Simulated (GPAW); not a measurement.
# Si2W: plasmons and their dispersion

Aim: the loss function of Si2W against energy and momentum transfer, as electron energy-loss or inelastic X-ray scattering sees it.

Method: DFT, LDA, plane-wave PAW (GPAW data sets), scalar-relativistic, RPA, finite momentum transfer, in GPAW 26.7.0.

Report form: the programs' logs are mostly left out.

**1. The starting structure**

It takes space group I4/mmm (No. 139, tetragonal). The conventional cell has a = 3.214 Å, b = 3.214 Å, c = 7.830 Å, α = 90.00°, β = 90.00°, γ = 90.00°. Nearest to W lie 10 Si at 2.62 Å. Si has 5 Si at 2.59 to 2.63 Å and 5 W at 2.62 Å nearest. Farther neighbours are not listed.

As a file:

```cif
data_structure
_symmetry_space_group_name_H-M 'P 1'
_symmetry_Int_Tables_number 1
_cell_length_a 4.5267
_cell_length_b 4.5267
_cell_length_c 4.5267
_cell_angle_alpha 138.415
_cell_angle_beta 138.415
_cell_angle_gamma 60.268
_cell_volume 40.44
loop_
_atom_site_label
_atom_site_type_symbol
_atom_site_fract_x
_atom_site_fract_y
_atom_site_fract_z
_atom_site_occupancy
W1 W 0.00000 0.00000 0.00000 1
Si2 Si 0.66530 0.66530 0.00000 1
Si3 Si 0.33470 0.33470 0.00000 1
```

**2. Ground state**

First the ground state: is it a metal or has it a gap?

This step: DFT, LDA, plane-wave PAW (GPAW data sets), scalar-relativistic, ground state (GPAW 26.7.0).

gs.py

```python
from ase import Atoms
from ase.dft.bandgap import bandgap
from gpaw import GPAW, PW, FermiDirac

atoms = Atoms(['W', 'Si', 'Si'],
              cell=[[-1.606900000000, 1.606900000000, 3.914950000000],
                    [1.606900000000, -1.606900000000, 3.914950000000],
                    [1.606900000000, 1.606900000000, -3.914950000000]],
              scaled_positions=[[0.000000000000, 0.000000000000, 0.000000000000],
                                [0.665300000000, 0.665300000000, 0.000000000000],
                                [0.334700000000, 0.334700000000, 0.000000000000]],
              pbc=[True, True, True])
atoms.calc = GPAW(mode=PW(500), xc='LDA', kpts={'size': (10, 10, 10), 'gamma': True},
                  occupations=FermiDirac(0.05), maxiter=150, txt='gs.txt')
print('energy (eV)', atoms.get_potential_energy())
print('Fermi level (eV)', atoms.calc.get_fermi_level())
print('valence electrons', atoms.calc.get_number_of_electrons())
print('gap (eV)', bandgap(atoms.calc, output=None)[0])
print('direct gap (eV)', bandgap(atoms.calc, direct=True, output=None)[0])
atoms.calc.write('gs.gpw')
```

Run with:

```sh
$ OMP_NUM_THREADS=1 python gs.py
```

It took 47 s on 1 thread of Arm Neoverse V1, shared host; peak memory 0.19 GiB.

Numbers from this step:

```
energy       : -25.96 eV
Fermi energy : 12.40 eV
electrons    : 22
```

There are states at the Fermi level within the smearing, so the occupations stay smeared.

**3. Bands for the response**

At the fixed density, many empty bands are solved on the mesh of the response, since the spectrum sums over them.

This step: DFT, LDA, plane-wave PAW (GPAW data sets), scalar-relativistic, bands at fixed density (GPAW 26.7.0).

nscf.py

```python
from ase.dft.bandgap import bandgap
from gpaw import GPAW, FermiDirac

calc = GPAW('gs.gpw').fixed_density(kpts={'size': (13, 13, 13), 'gamma': True}, nbands=49, convergence={'bands': 43},
                                    occupations=FermiDirac(0.05), txt='nscf.txt')
print('gap (eV)', bandgap(calc, output=None)[0])
print('direct gap (eV)', bandgap(calc, direct=True, output=None)[0])
print('top band over the Fermi level (eV)', min(calc.get_eigenvalues(kpt=k)[42] for k in range(len(calc.get_ibz_k_points()))) - calc.get_fermi_level())
calc.write('full.gpw', mode='all')
```

Run with:

```sh
$ OMP_NUM_THREADS=1 python nscf.py
```

Run time: 5.1 min. Hardware: 1 thread; peak memory 0.37 GiB.

**4. Loss at finite momentum**

At finite momentum transfer the loss function −Im 1/ε shows plasmons and single-particle transitions.

This step: DFT, LDA, plane-wave PAW (GPAW data sets), scalar-relativistic, RPA, finite momentum transfer (GPAW 26.7.0).

eels.py

```python
import numpy as np
from gpaw.response.df import DielectricFunction

df = DielectricFunction('full.gpw', frequencies={'type': 'nonlinear', 'domega0': 0.03, 'omega2': 8},
                        ecut=50,
                        eta=0.15,
                        nbands=43,
                        txt='df.txt')
for i, q_c in enumerate([[0.0769230769, 0.0000000000, 0.0000000000], [0.1538461538, 0.0000000000, 0.0000000000], [0.2307692308, 0.0000000000, 0.0000000000], [0.3076923077, 0.0000000000, 0.0000000000], [0.3846153846, 0.0000000000, 0.0000000000]]):
    df.get_eels_spectrum(xc='RPA', q_c=np.array(q_c), filename=f'eels_{i}.csv')
```

Run with:

```sh
$ OMP_NUM_THREADS=1 python eels.py
```

Elapsed: 11 min, on 1 thread; peak memory 0.27 GiB.

This step gave:

* centre of weight of the strongest loss peak in the window: 22.24 eV

The loss function −Im 1/ε(q,E) has structure finer than the step of the table below, so its rows give means over 2 eV, whole bins alone (the curve runs from 0 to 34.3 eV). Peaks (eV: height): q = 0.16 Å⁻¹ 22.3: 7.32; q = 0.33 Å⁻¹ 22.3: 6.47; q = 0.49 Å⁻¹ 22.3: 5.66; q = 0.65 Å⁻¹ 22.7: 4.63; q = 0.81 Å⁻¹ 23.4: 3.39.

The momentum lies along (0.00, 0.93, 0.38); shown as far as the bands summed reach, 34 eV; sum at mesh points, not converged in k. Table of loss function −Im 1/ε(q,E) by energy loss; means over each step:

```
energy loss (eV)  q = 0.16 Å⁻¹  q = 0.33 Å⁻¹  q = 0.49 Å⁻¹  q = 0.65 Å⁻¹  q = 0.81 Å⁻¹
               2        0.0167        0.0171        0.0145        0.0117        0.0105
               4        0.0323        0.0341        0.0356        0.0376        0.0389
               6        0.0443        0.0478        0.0535        0.0614        0.0686
               8        0.0579        0.0646        0.0743        0.0856        0.0974
              10        0.0836        0.0920         0.105         0.120         0.134
              12         0.122         0.131         0.147         0.167         0.188
              14         0.169         0.182         0.200         0.219         0.242
              16         0.244         0.255         0.273         0.295         0.314
              18         0.490         0.502         0.508         0.523         0.526
              20          1.97          1.77          1.53          1.32          1.15
              22          6.04          5.46          4.60          3.63          2.68
              24          2.95          3.21          3.44          3.36          3.02
              26         0.859          1.03          1.34          1.70          1.93
              28         0.465         0.515         0.618         0.829          1.19
              30         0.277         0.303         0.351         0.433         0.598
              32         0.191         0.207         0.235         0.282         0.359
```

**5. Results**

```
centre of weight of the strongest loss peak in the window (loss at finite momentum, q = 0.16 per Å) : 22.2 eV
```

In words: At q = 0.16 Å⁻¹ the loss function has distinct maxima near 22.3 eV. Loss at finite momentum: the centre of weight of the main loss peak, taken over the points above half height, moves from 22.2 eV at q = 0.16 Å⁻¹ to 23.4 eV at 0.81 Å⁻¹. Heights and fine structure depend on the k-mesh and the broadening typed. Spin-orbit coupling is left out although heavy atoms are present. The window ends at 34 eV, and stronger loss can lie above it. 

[Machine, clock and banner lines and Python warnings are left out of the logs.]

[Logs are printed without paths, hosts, clocks, repeated set-up lines and the standing remarks that a program may print on its own settings, such as how far it seeks lower states.]

[Hosts, paths, dates, database ids (printed as entryN), source tags and the programs' standing remarks are cut or masked in the printed files.]
